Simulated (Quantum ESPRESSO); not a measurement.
# Monolayer T-CdI2, strain +3 %: surface electronic structure, part 3 of 4

Aim: the bands that angle-resolved photoemission would see on monolayer T-CdI2, strain +3 %, and the vacuum level. Spin–orbit coupling is left out of the bands unless a step names it.

Quantum ESPRESSO 7.5; DFT, PBEsol, plane waves, ultrasoft GBRV pseudopotentials, scalar-relativistic.

So far, gap on the k-mesh (eV): step 2 (relaxation) 2.58.

## (5) Bands by layer

The bands are solved at chosen points on the fixed potential, and their plane-wave coefficients give each state's share by layer.

File bands.in:

```
&control
  calculation = 'bands'
  prefix = 'pes'
  outdir = './tmp'
  pseudo_dir = './pp'
  verbosity = 'high'
/
&system
  ibrav = 0
  nat = 3
  ntyp = 2
  ecutwfc = 40.0
  ecutrho = 200.0
  occupations = 'smearing'
  nbnd = 21
  smearing = 'fd'
  degauss = 0.00147
/
&electrons
  conv_thr = 1.8e-08
  mixing_beta = 0.3
  electron_maxstep = 120
  mixing_mode = 'local-TF'
  diago_full_acc = .true.
/
ATOMIC_SPECIES
I 126.9045 i_pbesol_v1.uspp.F.UPF
Cd 112.4140 cd_pbesol_v1.uspp.F.UPF
CELL_PARAMETERS angstrom
 4.371320190 0.000000000 0.000000000
 -2.185660090 3.785672570 0.000000000
 0.000000000 0.000000000 18.418527020
ATOMIC_POSITIONS crystal
I 0.333333330 0.666666670 0.588472100
Cd 0.000000000 0.000000000 0.500000000
I 0.666666670 0.333333330 0.411527900
K_POINTS crystal
48
 0.33333333 0.33333333 0.00000000 1
 0.31666667 0.31666667 0.00000000 1
 0.30000000 0.30000000 0.00000000 1
 0.28333333 0.28333333 0.00000000 1
 0.26666667 0.26666667 0.00000000 1
 0.25000000 0.25000000 0.00000000 1
 ! [... 40 more points ...]
 0.36666667 0.26666667 0.00000000 1
 0.35000000 0.30000000 0.00000000 1
```

Started as:

```bash
OMP_NUM_THREADS=1 mpirun -n 4 pw.x -nk 4 -in bands.in > bands.out
```

The log of the run:

```text
[banner, memory and clock lines left out]
Program PWSCF v.7.5 starts

          URL

     Atomic positions and unit cell read from directory:
     ./tmp/pes.save/

     Message from routine setup:
     using ibrav=0 with symmetry is DISCOURAGED, use correct ibrav instead

     G-vector sticks info

     bravais-lattice index     =            0
     lattice parameter (alat)  =       8.2606  a.u.
     unit-cell volume          =    2056.8715 (a.u.)^3
     number of atoms/cell      =            3
     number of atomic types    =            2
     number of electrons       =        26.00
     number of Kohn-Sham states=           21
     kinetic-energy cutoff     =      40.0000  Ry
     charge density cutoff     =     200.0000  Ry
     Exchange-correlation= SLA  PW   PSX  PSC
                           (   1   4  10   8   0   0   0)

     celldm(1)=   8.260598  celldm(2)=   0.000000  celldm(3)=   0.000000
     celldm(4)=   0.000000  celldm(5)=   0.000000  celldm(6)=   0.000000

     crystal axes: (cart. coord. in units of alat)
               a(1) = (   1.000000   0.000000   0.000000 )
               a(2) = (  -0.500000   0.866025   0.000000 )
               a(3) = (   0.000000   0.000000   4.213493 )

     reciprocal axes: (cart. coord. in units 2 pi/alat)
               b(1) = (  1.000000  0.577351 -0.000000 )
               b(2) = (  0.000000  1.154701  0.000000 )
               b(3) = (  0.000000 -0.000000  0.237333 )

     PseudoPot. # 1 for I  read from file:
     ./pp/i_pbesol_v1.uspp.F.UPF
     Pseudo is Ultrasoft + core correction, Zval =  7.0
     Generated by new atomic code, or converted to UPF format
     Using radial grid of  893 points,  6 beta functions with:
                l(1) =   0
                l(2) =   0
                l(3) =   1
                l(4) =   1
                l(5) =   2
                l(6) =   2
     Q(r) pseudized with  8 coefficients,  rinner =    1.500   1.500   1.500
                                                       1.500   1.500

     PseudoPot. # 2 for Cd read from file:
     ./pp/cd_pbesol_v1.uspp.F.UPF
     Pseudo is Ultrasoft + core correction, Zval = 12.0
     Generated by new atomic code, or converted to UPF format
     Using radial grid of  889 points,  6 beta functions with:
                l(1) =   0
                l(2) =   0
                l(3) =   1
                l(4) =   1
                l(5) =   2
                l(6) =   2
     Q(r) pseudized with  6 coefficients,  rinner =    1.000   1.000   1.000
                                                       1.000   1.000

     atomic species   valence    mass     pseudopotential
     I                 7.00   126.90450     I ( 1.00)
     Cd               12.00   112.41400     Cd( 1.00)

     12 Sym. Ops., with inversion, found

                                    s                        frac. trans.

      isym =  1     identity

 cryst.   s( 1) = (     1          0          0      )
                  (     0          1          0      )
                  (     0          0          1      )

 cart.    s( 1) = (  1.0000000 -0.0000000  0.0000000 )
                  (  0.0000000  1.0000000  0.0000000 )
                  (  0.0000000  0.0000000  1.0000000 )

      isym =  2     180 deg rotation - cart. axis [1,0,0]

 cryst.   s( 2) = (     1          0          0      )
                  (    -1         -1          0      )
                  (     0          0         -1      )

 cart.    s( 2) = (  1.0000000 -0.0000000  0.0000000 )
                  (  0.0000000 -1.0000000  0.0000000 )
                  (  0.0000000  0.0000000 -1.0000000 )

      isym =  3     120 deg rotation - cryst. axis [0,0,1]

 cryst.   s( 3) = (     0          1          0      )
                  (    -1         -1          0      )
                  (     0          0          1      )

 cart.    s( 3) = ( -0.5000000 -0.8660258  0.0000000 )
                  (  0.8660250 -0.5000000  0.0000000 )
                  (  0.0000000  0.0000000  1.0000000 )

      isym =  4     120 deg rotation - cryst. axis [0,0,-1]

 cryst.   s( 4) = (    -1         -1          0      )
                  (     1          0          0      )
                  (     0          0          1      )

 cart.    s( 4) = ( -0.5000000  0.8660258  0.0000000 )
                  ( -0.8660250 -0.5000000  0.0000000 )
                  (  0.0000000  0.0000000  1.0000000 )

      isym =  5     180 deg rotation - cryst. axis [0,1,0]

 cryst.   s( 5) = (    -1         -1          0      )
[...]
cart.    s( 5) = ( -0.5000000 -0.8660258  0.0000000 )
[...]
isym =  6     180 deg rotation - cryst. axis [1,1,0]

 cryst.   s( 6) = (     0          1          0      )
[...]
cart.    s( 6) = ( -0.5000000  0.8660258  0.0000000 )
[...]
isym =  7     inversion

 cryst.   s( 7) = (    -1          0          0      )
[...]
cart.    s( 7) = ( -1.0000000  0.0000000  0.0000000 )
[...]
isym =  8     inv. 180 deg rotation - cart. axis [1,0,0]

 cryst.   s( 8) = (    -1          0          0      )
[...]
cart.    s( 8) = ( -1.0000000  0.0000000  0.0000000 )
[...]
isym =  9     inv. 120 deg rotation - cryst. axis [0,0,1]

 cryst.   s( 9) = (     0         -1          0      )
[...]
cart.    s( 9) = (  0.5000000  0.8660258  0.0000000 )
[...]
isym = 10     inv. 120 deg rotation - cryst. axis [0,0,-1]

 cryst.   s(10) = (     1          1          0      )
[...]
cart.    s(10) = (  0.5000000 -0.8660258  0.0000000 )
[...]
isym = 11     inv. 180 deg rotation - cryst. axis [0,1,0]

 cryst.   s(11) = (     1          1          0      )
                  (     0         -1          0      )
                  (     0          0          1      )

 cart.    s(11) = (  0.5000000  0.8660258  0.0000000 )
                  (  0.8660250 -0.5000000  0.0000000 )
                  (  0.0000000  0.0000000  1.0000000 )

      isym = 12     inv. 180 deg rotation - cryst. axis [1,1,0]

 cryst.   s(12) = (     0         -1          0      )
                  (    -1          0          0      )
                  (     0          0          1      )

 cart.    s(12) = (  0.5000000 -0.8660258  0.0000000 )
                  ( -0.8660250 -0.5000000  0.0000000 )
                  (  0.0000000  0.0000000  1.0000000 )

   Cartesian axes

     site n.     atom                  positions (alat units)
         1        I      tau(   1) = (  -0.0000000   0.5773500   2.4795231  )
[...]
k(   11) = (   0.1666667   0.2886753   0.0000000), wk =   0.0416667
        k(   12) = (   0.1500000   0.2598077   0.0000000), wk =   0.0416667
        k(   13) = (   0.1333333   0.2309402   0.0000000), wk =   0.0416667
        k(   14) = (   0.1166667   0.2020727   0.0000000), wk =   0.0416667
        k(   15) = (   0.1000000   0.1732052   0.0000000), wk =   0.0416667
        k(   16) = (   0.0833333   0.1443376   0.0000000), wk =   0.0416667
[...]
cryst. coord.
[...]
k(   41) = (   0.4666667   0.0666667   0.0000000), wk =   0.0416667
        k(   42) = (   0.4500000   0.1000000   0.0000000), wk =   0.0416667
        k(   43) = (   0.4333333   0.1333333   0.0000000), wk =   0.0416667
        k(   44) = (   0.4166667   0.1666667   0.0000000), wk =   0.0416667
        k(   45) = (   0.4000000   0.2000000   0.0000000), wk =   0.0416667
        k(   46) = (   0.3833333   0.2333333   0.0000000), wk =   0.0416667
        k(   47) = (   0.3666667   0.2666667   0.0000000), wk =   0.0416667
        k(   48) = (   0.3500000   0.3000000   0.0000000), wk =   0.0416667

     Dense  grid:    98311 G-vectors     FFT dimensions: (  40,  40, 160)

     Smooth grid:    70329 G-vectors     FFT dimensions: (  36,  36, 144)

     Dynamical RAM for                 wfc:       2.82 MB

     Dynamical RAM for     wfc (w. buffer):       2.82 MB

     Dynamical RAM for           str. fact:       3.00 MB

     Dynamical RAM for           local pot:       0.00 MB

     Dynamical RAM for          nlocal pot:       7.24 MB

     Dynamical RAM for                qrad:       2.27 MB

     Dynamical RAM for          rho,v,vnew:      10.36 MB

     Dynamical RAM for           G-vectors:       6.16 MB

     Dynamical RAM for          h,s,v(r/c):       0.08 MB

     Dynamical RAM for          <psi|beta>:       0.02 MB

     Dynamical RAM for                 psi:       5.63 MB

     Dynamical RAM for                hpsi:       5.63 MB

     Dynamical RAM for                spsi:       5.63 MB

     Dynamical RAM for      wfcinit/wfcrot:       5.64 MB

     Dynamical RAM for           addusdens:      71.63 MB

     Check: negative core charge=   -0.000002

     The potential is recalculated from file :
     ./tmp/pes.save/charge-density

     negative rho (up, down):  2.125E-02 0.000E+00
     Starting wfcs are   17 randomized atomic wfcs +    4 random wfcs

     Band Structure Calculation
     Davidson diagonalization with overlap

     Computing kpt #:     1  of    12 on this pool

     Computing kpt #:     2  of    12 on this pool

     Computing kpt #:     3  of    12 on this pool

     Computing kpt #:     4  of    12 on this pool

     Computing kpt #:     5  of    12 on this pool

     Computing kpt #:     6  of    12 on this pool

     Computing kpt #:     7  of    12 on this pool

     Computing kpt #:     8  of    12 on this pool

     Computing kpt #:     9  of    12 on this pool

     Computing kpt #:    10  of    12 on this pool

     Computing kpt #:    11  of    12 on this pool

     Computing kpt #:    12  of    12 on this pool

     ethr =  6.92E-11,  avg # of iterations = 59.4

     End of band structure calculation

          k = 0.3333 0.5774 0.0000 (  8784 PWs)   bands (ev):

   -14.1073 -14.1073 -10.0771 -10.0771 -10.0171 -10.0010 -10.0010  -6.5318
    -5.1061  -5.1061  -4.6747  -3.2497  -3.2497   0.4149   3.5930   3.5930
     4.7077   4.8031   5.3624   5.3624   5.4085

          k = 0.3167 0.5485 0.0000 (  8776 PWs)   bands (ev):

   -14.1137 -14.1035 -10.0853 -10.0746 -10.0204 -10.0062  -9.9890  -6.5306
    -5.1233  -5.0971  -4.6412  -3.2941  -3.2054   0.4098   3.5255   3.6471
     4.6563   4.7721   5.3317   5.3566   5.4362

          k = 0.3000 0.5196 0.0000 (  8768 PWs)   bands (ev):

   -14.1254 -14.1003 -10.0987 -10.0752 -10.0269 -10.0045  -9.9769  -6.5248
    -5.1628  -5.0647  -4.5587  -3.3399  -3.1606   0.3987   3.4369   3.6995
     4.5446   4.7114   5.2407   5.2822   5.5006

          k = 0.2833 0.4907 0.0000 (  8784 PWs)   bands (ev):

   -14.1430 -14.0977 -10.1149 -10.0773 -10.0324 -10.0020  -9.9676  -6.5110
    -5.1975  -5.0138  -4.4514  -3.3839  -3.1189   0.3869   3.3423   3.7367
     4.4152   4.6473   5.0902   5.1633   5.5541

          k = 0.2667 0.4619 0.0000 (  8784 PWs)   bands (ev):

   -14.1664 -14.0959 -10.1315 -10.0797 -10.0372 -10.0005  -9.9628  -6.4866
    -5.2133  -4.9499  -4.3323  -3.4219  -3.0835   0.3780   3.2524   3.7437
     4.2864   4.5885   4.9065   5.0372   5.5373

          k = 0.2500 0.4330 0.0000 (  8790 PWs)   bands (ev):

   -14.1957 -14.0949 -10.1472 -10.0821 -10.0417 -10.0005  -9.9636  -6.4503
    -5.2035  -4.8783  -4.2077  -3.4497  -3.0567   0.3740   3.1735   3.7070
     4.1643   4.5358   4.7156   4.9241   5.4259

          k = 0.2333 0.4041 0.0000 (  8794 PWs)   bands (ev):

   -14.2304 -14.0948 -10.1614 -10.0843 -10.0462 -10.0021  -9.9700  -6.4020
    -5.1653  -4.8034  -4.0817  -3.4629  -3.0400   0.3762   3.1075   3.6216
     4.0479   4.4810   4.5386   4.8335   5.2641

          k = 0.2167 0.3753 0.0000 (  8788 PWs)   bands (ev):

   -14.2698 -14.0955 -10.1738 -10.0865 -10.0507 -10.0052  -9.9815  -6.3433
    -5.0979  -4.7282  -3.9570  -3.4583  -3.0341   0.3848   3.0525   3.4955
     3.9300   4.3955   4.3994   4.7860   5.0898

          k = 0.2000 0.3464 0.0000 (  8802 PWs)   bands (ev):

[...]
3.8041   4.2768   4.3010   4.7946   4.9205

          k = 0.1833 0.3175 0.0000 (  8788 PWs)   bands (ev):

[...]
3.6751   4.1288   4.2535   4.7662   4.8381

          k = 0.1667 0.2887 0.0000 (  8792 PWs)   bands (ev):

[...]
3.5582   3.9734   4.2307   4.6405   4.8735

          k = 0.1500 0.2598 0.0000 (  8773 PWs)   bands (ev):

[...]
3.4656   3.8206   4.1868   4.5737   4.8482

          k = 0.1333 0.2309 0.0000 (  8787 PWs)   bands (ev):

[...]
3.3990   3.6763   4.0811   4.5896   4.7624

          k = 0.1167 0.2021 0.0000 (  8823 PWs)   bands (ev):

[...]
3.3506   3.5444   3.9274   4.6506   4.6630

          k = 0.1000 0.1732 0.0000 (  8825 PWs)   bands (ev):

[...]
3.3121   3.4275   3.7546   4.5325   4.7636

          k = 0.0833 0.1443 0.0000 (  8827 PWs)   bands (ev):

[...]
3.2785   3.3278   3.5859   4.4162   4.8736

[...]
k = 0.4667 0.3464 0.0000 (  8774 PWs)   bands (ev):

[...]
3.8559   4.0080   5.3865   5.3947   5.7265

          k = 0.4500 0.3753 0.0000 (  8784 PWs)   bands (ev):

[...]
3.8816   3.8938   5.4151   5.4221   5.8323

          k = 0.4333 0.4041 0.0000 (  8774 PWs)   bands (ev):

[...]
3.8874   3.9492   5.4456   5.4498   5.9394

          k = 0.4167 0.4330 0.0000 (  8788 PWs)   bands (ev):

[...]
4.0273   4.0274   5.4576   5.4825   5.8822

          k = 0.4000 0.4619 0.0000 (  8766 PWs)   bands (ev):

   -14.1245 -14.1187 -10.1384 -10.0923 -10.0217 -10.0077  -9.9348  -6.5468
    -5.3410  -4.8637  -4.3518  -3.3203  -3.1302   0.2384   3.3039   3.5698
     4.1384   4.2008   5.4485   5.4995   5.7896

          k = 0.3833 0.4907 0.0000 (  8802 PWs)   bands (ev):

   -14.1202 -14.1122 -10.1186 -10.0844 -10.0210 -10.0111  -9.9518  -6.5385
    -5.2687  -4.9641  -4.4529  -3.3308  -3.1488   0.3235   3.4864   3.5298
     4.2936   4.3995   5.4145   5.4880   5.6622

          k = 0.3667 0.5196 0.0000 (  8782 PWs)   bands (ev):

   -14.1158 -14.1074 -10.1000 -10.0782 -10.0200 -10.0123  -9.9697  -6.5335
    -5.1956  -5.0400  -4.5565  -3.3182  -3.1754   0.3790   3.5248   3.5912
     4.4807   4.6002   5.3692   5.4516   5.5259

          k = 0.3500 0.5485 0.0000 (  8784 PWs)   bands (ev):

   -14.1114 -14.1055 -10.0854 -10.0751 -10.0184 -10.0093  -9.9870  -6.5318
    -5.1341  -5.0877  -4.6405  -3.2891  -3.2095   0.4072   3.5488   3.6212
     4.6438   4.7526   5.3462   5.4029   5.4301

     XML data file, pseudopotentials, collected wavefunctions

                                        0.00s GPU  (     781 calls)
```

Run time: 43 s. Hardware: 4 MPI ranks of Intel Xeon at 2.70GHz, shared host; 2.9 min of CPU time.

A(k,E), total over k along the path and E. Zero: valence-band maximum.

Ten even steps from '0' (0.0 eV⁻¹) to '9' (5.3 eV⁻¹), each cell a mean:
```
001234532479998532100000012100
000000025310001112222222210000
000000000121012211000000000000
000000000001210000000000000000
211112222000000011000000000012
001110000222222211222100122210
000000000000000000000122100000
000000000000000000000000000000
000000000000000000000000000000
000000000000000000000000000000
122222234556765333344444443221
433334554687778875211111112334
001221135300000233555554432100
333234420000000002210011123333
544321000000000000022211122345
000000122222222222200011110000
222222100000000000022222222222
000000000000000000000000000000
000000000000000000000000000000
000000000000000000000000000000
000000000000000000000000000000
000000000000000000000000000000
```
Columns: k along the path (Å⁻¹) from 0 to 2.27; rows upwards: E (eV) from -6.75 to 6.16.

A(k,E), top over k along the path and E. Zero: valence-band maximum.

Values in eV⁻¹, 12 rows by 16 columns, each cell a mean:
```
0.04 0.18 0.30 0.50 0.55 0.55 0.62 0.60 0.43 0.28 0.22 0.21 0.20 0.26 0.16 0.04
0.01 0.01 0.01 0.02 0.07 0.24 0.24 0.24 0.22 0.15 0.08 0.08 0.09 0.03 0.01 0.01
0.22 0.21 0.20 0.19 0.18 0.14 0.05 0.09 0.17 0.17 0.09 0.02 0.02 0.04 0.18 0.22
0.02 0.02 0.02 0.02 0.02 0.07 0.16 0.12 0.03 0.03 0.11 0.20 0.21 0.18 0.05 0.02
0.01 0.01 0.01 0.01 0.02 0.02 0.02 0.02 0.02 0.02 0.02 0.02 0.02 0.02 0.01 0.01
0.20 0.26 0.28 0.30 0.47 0.60 0.72 0.64 0.41 0.39 0.45 0.50 0.51 0.44 0.27 0.19
0.41 0.46 0.62 0.64 0.81 0.82 0.73 0.81 0.97 0.77 0.64 0.54 0.46 0.43 0.43 0.42
0.76 0.65 0.51 0.47 0.15 0.03 0.03 0.03 0.08 0.26 0.29 0.23 0.23 0.34 0.60 0.76
0.11 0.14 0.19 0.20 0.20 0.20 0.21 0.20 0.20 0.20 0.21 0.27 0.28 0.27 0.18 0.11
0.14 0.12 0.05 0.02 0.01 0.01 0.01 0.01 0.01 0.01 0.04 0.13 0.18 0.18 0.16 0.14
0.01 0.01 0.01 0.00 0.00 0.00 0.00 0.00 0.00 0.00 0.00 0.01 0.01 0.01 0.01 0.01
0.00 0.00 0.00 0.00 0.00 0.00 0.00 0.00 0.00 0.00 0.00 0.01 0.01 0.01 0.01 0.00
```
Columns: k along the path (Å⁻¹) from 0 to 2.27; rows upwards: E (eV) from -6.75 to 6.16.

(Continued in part 4 of 4.)

[Logs are printed without paths, hosts, clocks, repeated set-up lines and the standing remarks that a program may print on its own settings, such as how far it seeks lower states.]

[Hosts, paths, dates, database ids (printed as entryN), source tags and the programs' standing remarks are cut or masked in the printed files.]

[Maps of the electrostatic potential energy from the unnamed code leave out the sawtooth potential of an applied field or a dipole correction, so their vacuum need not be flat; work functions include it.]
